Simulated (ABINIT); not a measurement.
**NaCl (Fm-3m): G0W0 in ABINIT against the exchange cutoff**

How does the gap of NaCl (Fm-3m) converge in the exchange cutoff?

Main program and level: ABINIT 10.8.3; PBE and many-body steps on it, plane waves.

The database entry behind the starting cell differs from later determinations by our own check (an axis about 0.4 % short against later determinations), so it need not match the best structure at ambient conditions.

### 1. Starting point

It takes space group Fm-3m (No. 225, cubic). Conventional cell: a = 5.620 Å, b = 5.620 Å, c = 5.620 Å, α = 90.00°, β = 90.00°, γ = 90.00°. Nearest to Na lie 6 Cl at 2.81 Å. Cl has 6 Na at 2.81 Å nearest. Farther neighbours and most contacts between anions are not listed.

As a file:

```cif
data_structure
_symmetry_space_group_name_H-M 'Fm-3m'
_symmetry_Int_Tables_number 225
_cell_length_a 5.6200
_cell_length_b 5.6200
_cell_length_c 5.6200
_cell_angle_alpha 90.000
_cell_angle_beta 90.000
_cell_angle_gamma 90.000
_cell_volume 177.50
loop_
_atom_site_label
_atom_site_type_symbol
_atom_site_symmetry_multiplicity
_atom_site_Wyckoff_symbol
_atom_site_fract_x
_atom_site_fract_y
_atom_site_fract_z
_atom_site_occupancy
Na1 Na 4 a 0.00000 0.00000 0.00000 1
Cl1 Cl 4 b 0.50000 0.00000 0.00000 1
```

The cell and positions come from the Crystallography Open Database and are kept as given unless a step says otherwise.

### 2. Screening, 4×4×4 mesh, 80 bands, screening to 163.3 eV

This step: ABINIT 10.8.3; RPA screening on PBE, plane waves, norm-conserving pseudopotentials.

The RPA dielectric matrix is built and inverted for each q.

The input, run.abi:

```
acell 3*1.0 Angstrom
rprim 
  0.000000000000 2.810000000000 2.810000000000
  2.810000000000 0.000000000000 2.810000000000
  2.810000000000 2.810000000000 0.000000000000
ntypat 2
znucl 11 17
natom 2
typat 1 2
xred 
  0.000000000000 0.000000000000 0.000000000000
  0.500000000000 0.500000000000 0.500000000000
pp_dirpath "pseudos"
pseudos "Na.upf, Cl.upf"
ecut 38
ngkpt 4 4 4
nshiftk 1
shiftk 0 0 0
kptopt 1
chksymbreak 0
istwfk *1
occopt 1
irdwfk 1
optdriver 3
nband 80
ecuteps 6
inclvkb 2
awtr 1
symchi 1
indata_prefix "in"
outdata_prefix "out"
tmpdata_prefix "tmp"
```

On the command line:

```console
> OMP_NUM_THREADS=1 mpirun -n 4 abinit run.abi > log
```

The program printed:

```text
.Version 10.8.3 of ABINIT. v10.8.2 released Aug 2026.

 Symmetries : space group Fm -3 m (#225); Bravais cF (face-center cubic)
[... echo of the input left out ...]
== DATASET  1 ==================================================================
-   mpi_nproc: 4, omp_nthreads: 1 (-1 if OMP is not activated)

--- !DatasetInfo
iteration_state: {dtset: 1, }
dimensions: {natom: 2, nkpt: 8, mband: 80, nsppol: 1, nspinor: 1, nspden: 1, mpw: 3383, }
cutoff_energies: {ecut:  38.0, pawecutdg:  -1.0, }
electrons: {nelect:   1.60000000E+01, charge:   0.00000000E+00, occopt:   1.00000000E+00, tsmear:   1.00000000E-02, }

 SCREENING: Calculation of the susceptibility and dielectric matrices

 Based on a program developped by R.W. Godby, V. Olevano, G. Onida, and L. Reining.
 Incorporated in ABINIT by V. Olevano, G.-M. Rignanese, and M. Torrent.
.Using double precision arithmetic ; gwpc =  8

[... cell and pseudopotentials left out ...]
--------------------------------------------------------------------------------

 ==== K-mesh for the wavefunctions ====
 Number of points in the irreducible wedge :     8
[... list of points left out ...]
 Together with 48 symmetry operations and time-reversal symmetry
 yields    64 points in the full Brillouin Zone.

 ==== Q-mesh for the screening function ====
 Number of points in the irreducible wedge :     8
[... list of points left out ...]
 Together with 48 symmetry operations and time-reversal symmetry
 yields    64 points in the full Brillouin Zone.

 setmesh: FFT mesh size selected  =    30x   30x   30
          total number of points  =        27000

 vcoul_init : cutoff-mode = AUXILIARY_FUNCTION
 q-points for optical limit:   1
     1)      0.000010    0.000020    0.000030

- screening: taking advantage of time-reversal symmetry
- Maximum band index for partially occupied states nbvw = 8
- Remaining bands to be divided among processors   nbcw = 72
- Number of bands treated by each node ~18

 Number of electrons calculated from density =   16.0000; Expected =   16.0000
 average of density, n =  0.053429
 r_s =    1.6471
 omega_plasma =   22.2968 [eV]

 calculating chi0 at frequencies [eV] :
  1    0.000000E+00    0.000000E+00
  2    0.000000E+00    2.229681E+01

--------------------------------------------------------------------------------
  q-point number  1        q = ( 0.000000, 0.000000, 0.000000) [r.l.u.]
--------------------------------------------------------------------------------
[... chi0 elements left out ...]
 For q-point:  0.000010 0.000020 0.000030
  dielectric constant =   2.3807
  dielectric constant without local fields =   2.7950

  Average fulfillment of the sum rule on Im[epsilon] for q-point    1 :     56.01  [%]
[... wings left out ...]
  q-point number  2        q = ( 0.250000, 0.000000, 0.000000) [r.l.u.]
--------------------------------------------------------------------------------
[... chi0 elements left out ...]
  Average fulfillment of the sum rule on Im[epsilon] for q-point    2 :     65.39  [%]

 [... 6 further q-points ...]
```

Run time: 16 s. Hardware: 4 MPI ranks of Arm Neoverse V1, shared host; peak memory 0.74 GiB.

This step gave:

* ε∞ with local fields, on this mesh, along the program's q direction: 2.381
* the same without local fields: 2.795
* plasma frequency: 22.30 eV
* plane waves in the screening matrix: 181

Local fields lower ε∞ by 15 %. On a Γ-centred mesh this coarse the value itself is usually too large, while a short band sum pulls it down.

### 3. 3.8 Ha

This step: G0W0 on PBE, plane waves, norm-conserving pseudopotentials.

run.abi: that of step 2 with these lines changed.

```diff
@@ -23,8 +23,15 @@
 irdwfk 1
-optdriver 3
+optdriver 4
 nband 80
+gwcalctyp 0
+ecutsigx 3.8
+symsigma 1
+nkptgw 1
+kptgw 
+  0.0000000000 0.0000000000 0.0000000000
+bdgw 
+  6 12
 ecuteps 6
-inclvkb 2
-awtr 1
-symchi 1
+irdscr 1
+ppmodel 1
 indata_prefix "in"
```

The program printed:

```text
.Version 10.8.3 of ABINIT. v10.8.2 released Aug 2026.

 Symmetries : space group Fm -3 m (#225); Bravais cF (face-center cubic)
[... echo of the input left out ...]
== DATASET  1 ==================================================================
-   mpi_nproc: 4, omp_nthreads: 1 (-1 if OMP is not activated)

--- !DatasetInfo
iteration_state: {dtset: 1, }
dimensions: {natom: 2, nkpt: 8, mband: 80, nsppol: 1, nspinor: 1, nspden: 1, mpw: 3383, }
cutoff_energies: {ecut:  38.0, pawecutdg:  -1.0, }
electrons: {nelect:   1.60000000E+01, charge:   0.00000000E+00, occopt:   1.00000000E+00, tsmear:   1.00000000E-02, }

 SIGMA: Calculation of the GW corrections

 Based on a program developped by R.W. Godby, V. Olevano, G. Onida, and L. Reining.
 Incorporated in ABINIT by V. Olevano, G.-M. Rignanese, and M. Torrent.
.Using double precision arithmetic ; gwpc =  8

[... cell and pseudopotentials left out ...]
--------------------------------------------------------------------------------

 ==== K-mesh for the wavefunctions ====
 Number of points in the irreducible wedge :     8
[... list of points left out ...]
 Together with 48 symmetry operations and time-reversal symmetry
 yields    64 points in the full Brillouin Zone.

 ==== Q-mesh for screening function ====
 Number of points in the irreducible wedge :     8
[... list of points left out ...]
 Together with 48 symmetry operations and time-reversal symmetry
 yields    64 points in the full Brillouin Zone.

 vcoul_init : cutoff-mode = AUXILIARY_FUNCTION
 q-points for optical limit:   1
     1)      0.000010    0.000020    0.000030
 setmesh: FFT mesh size selected  =    27x   27x   27
          total number of points  =        19683

 Number of electrons calculated from density =   16.0000; Expected =   16.0000
 average of density, n =  0.053429
 r_s =    1.6471
 omega_plasma =   22.2968 [eV]

 === KS Band Gaps ===
  >>>> For spin  1
   Minimum direct gap =   5.1497 [eV], located at k-point      :   0.0000  0.0000  0.0000
   Fundamental gap    =   5.1497 [eV], Top of valence bands at :   0.0000  0.0000  0.0000
                                       Bottom of conduction at :   0.0000  0.0000  0.0000
 SIGMA fundamental parameters:
 PLASMON POLE MODEL  1
 number of plane-waves for SigmaX                  113
 number of plane-waves for SigmaC and W            113
 number of plane-waves for wavefunctions          3383
 number of bands                                    80
 number of independent spin polarizations            1
 number of spinorial components                      1
 number of k-points in IBZ                           8
 number of q-points in IBZ                           8
 number of symmetry operations                      48
 number of k-points in BZ                           64
 number of q-points in BZ                           64
 number of frequencies for dSigma/dE                 9
 frequency step for dSigma/dE [eV]                0.25
 number of omega for Sigma on real axis              0
 max omega for Sigma on real axis  [eV]           0.00
 zcut for avoiding poles [eV]                     0.10

 EPSILON^-1 parameters (SCR file):
 dimension of the eps^-1 matrix on file            181
 dimension of the eps^-1 matrix used               113
 number of plane-waves for wavefunctions          3383
 number of bands                                    80
 number of q-points in IBZ                           8
 number of frequencies                               2
 number of real frequencies                          1
 number of imag frequencies                          1

 matrix elements of self-energy operator (all in [eV])

 Perturbative Calculation

--- !SelfEnergy_ee
iteration_state: {dtset: 1, }
kpoint     : [   0.000,    0.000,    0.000, ]
spin       : 1
KS_gap     :    5.150
QP_gap     :    8.080
Delta_QP_KS:    2.930
data: !SigmaeeData |
     Band     E0 <VxcDFT>   SigX SigC(E0)      Z dSigC/dE  Sig(E)    E-E0       E
        6  -0.539 -14.493 -18.532   2.092   0.815  -0.228 -16.080  -1.586  -2.125
        7  -0.539 -14.493 -18.532   2.092   0.815  -0.228 -16.080  -1.586  -2.125
        8  -0.539 -14.493 -18.532   2.092   0.815  -0.228 -16.080  -1.586  -2.125
        9   4.611  -8.178  -3.653  -2.971   0.865  -0.155  -6.833   1.344   5.955
       10  10.523  -8.376  -3.466  -3.175   0.861  -0.161  -6.882   1.494  12.017
       11  10.523  -8.376  -3.466  -3.175   0.861  -0.161  -6.882   1.494  12.017
       12  10.523  -8.376  -3.466  -3.175   0.861  -0.161  -6.882   1.494  12.017

== END DATASET(S) ==============================================================
================================================================================

 -outvars: echo values of variables after computation  --------
           etotal      0.0000000000E+00
            nband          80
             nkpt           8
          spgroup         225
 [... the other variables as echoed above ...]

 Calculation completed.
```

It took 3.3 s on 4 MPI ranks; peak memory 0.54 GiB; 13 s of CPU time.

This step gave:

| Property | Result |
| --- | --- |
| G0W0 gap on the points computed | 8.08 eV |
| starting gap on the mesh | 5.150 eV |
| k of the valence top | 0, 0, 0 |
| k of the conduction bottom | 0, 0, 0 |
| Z at the valence top | 0.815 |
| Z at the conduction bottom | 0.865 |
| least direct G0W0 gap on the computed points | 8.08 eV |

### 4. 7.6 Ha

run.abi: that of step 3 with these lines changed.

```diff
@@ -26,3 +26,3 @@
 gwcalctyp 0
-ecutsigx 3.8
+ecutsigx 7.6
 symsigma 1
```

The program printed:

```text
.Version 10.8.3 of ABINIT. v10.8.2 released Aug 2026.

 Symmetries : space group Fm -3 m (#225); Bravais cF (face-center cubic)
[... echo of the input left out ...]
== DATASET  1 ==================================================================
-   mpi_nproc: 4, omp_nthreads: 1 (-1 if OMP is not activated)

--- !DatasetInfo
iteration_state: {dtset: 1, }
dimensions: {natom: 2, nkpt: 8, mband: 80, nsppol: 1, nspinor: 1, nspden: 1, mpw: 3383, }
cutoff_energies: {ecut:  38.0, pawecutdg:  -1.0, }
electrons: {nelect:   1.60000000E+01, charge:   0.00000000E+00, occopt:   1.00000000E+00, tsmear:   1.00000000E-02, }

 SIGMA: Calculation of the GW corrections

 Based on a program developped by R.W. Godby, V. Olevano, G. Onida, and L. Reining.
 Incorporated in ABINIT by V. Olevano, G.-M. Rignanese, and M. Torrent.
.Using double precision arithmetic ; gwpc =  8

[... cell and pseudopotentials left out ...]
--------------------------------------------------------------------------------

 ==== K-mesh for the wavefunctions ====
 Number of points in the irreducible wedge :     8
[... list of points left out ...]
 Together with 48 symmetry operations and time-reversal symmetry
 yields    64 points in the full Brillouin Zone.

 ==== Q-mesh for screening function ====
 Number of points in the irreducible wedge :     8
[... list of points left out ...]
 Together with 48 symmetry operations and time-reversal symmetry
 yields    64 points in the full Brillouin Zone.

 vcoul_init : cutoff-mode = AUXILIARY_FUNCTION
 q-points for optical limit:   1
     1)      0.000010    0.000020    0.000030
 setmesh: FFT mesh size selected  =    32x   32x   32
          total number of points  =        32768

 Number of electrons calculated from density =   16.0000; Expected =   16.0000
[...]
number of q-points in BZ                           64
 number of frequencies for dSigma/dE                 9
 frequency step for dSigma/dE [eV]                0.25
 number of omega for Sigma on real axis              0
 max omega for Sigma on real axis  [eV]           0.00
 zcut for avoiding poles [eV]                     0.10

 EPSILON^-1 parameters (SCR file):
 dimension of the eps^-1 matrix on file            181
 dimension of the eps^-1 matrix used               181
 number of plane-waves for wavefunctions          3383
 number of bands                                    80
 number of q-points in IBZ                           8
 number of frequencies                               2
 number of real frequencies                          1
 number of imag frequencies                          1

 matrix elements of self-energy operator (all in [eV])

 Perturbative Calculation

--- !SelfEnergy_ee
iteration_state: {dtset: 1, }
kpoint     : [   0.000,    0.000,    0.000, ]
spin       : 1
KS_gap     :    5.150
QP_gap     :    8.122
Delta_QP_KS:    2.972
data: !SigmaeeData |
     Band     E0 <VxcDFT>   SigX SigC(E0)      Z dSigC/dE  Sig(E)    E-E0       E
        6  -0.539 -14.493 -18.881   2.041   0.812  -0.231 -16.399  -1.906  -2.445
        7  -0.539 -14.493 -18.881   2.041   0.812  -0.231 -16.399  -1.906  -2.445
        8  -0.539 -14.493 -18.881   2.041   0.812  -0.231 -16.399  -1.906  -2.445
        9   4.611  -8.178  -3.966  -2.978   0.865  -0.157  -7.111   1.066   5.677
       10  10.523  -8.376  -3.580  -3.176   0.861  -0.162  -6.982   1.394  11.918
       11  10.523  -8.376  -3.580  -3.176   0.861  -0.162  -6.982   1.394  11.918
       12  10.523  -8.376  -3.580  -3.176   0.861  -0.162  -6.982   1.394  11.918

== END DATASET(S) ==============================================================
================================================================================

 -outvars: echo values of variables after computation  --------
           etotal      0.0000000000E+00
            nband          80
             nkpt           8
          spgroup         225
 [... the other variables as echoed above ...]

 Calculation completed.
```

Wall time 4.4 s (4 MPI ranks); peak memory 0.54 GiB; 17 s of CPU time.

This step gave:

| Quantity | Value |
| --- | --- |
| G0W0 gap on the points computed | 8.122 eV |
| starting gap on the mesh | 5.150 eV |
| k of the valence top | 0, 0, 0 |
| k of the conduction bottom | 0, 0, 0 |
| Z at the valence top | 0.812 |
| Z at the conduction bottom | 0.865 |
| least direct G0W0 gap on the computed points | 8.122 eV |

(Part 1 of 2 ends here.)

[Paths, hosts, dates, memory and timing lines, banners, echoed tables and standing remarks are left out of the program output.]

[Logs are printed without paths, hosts, clocks, repeated set-up lines and the standing remarks that a program may print on its own settings, such as how far it seeks lower states.]

[Runs of the session that timed out or met a known fault of the program may be left out.]

[Hosts, paths, dates, database ids (printed as entryN), source tags and the programs' standing remarks are cut or masked in the printed files.]

[G0W0 gaps are taken among the corrected bands and points alone; a level outside them can change the order at an edge.]

[Where the unnamed code stands beside ABINIT at settings called matched, ABINIT's density can come from a denser mesh and the files from another edition; pairs whose starting gaps differed by over 0.03 eV were left out, so agreement reads better than it is.]
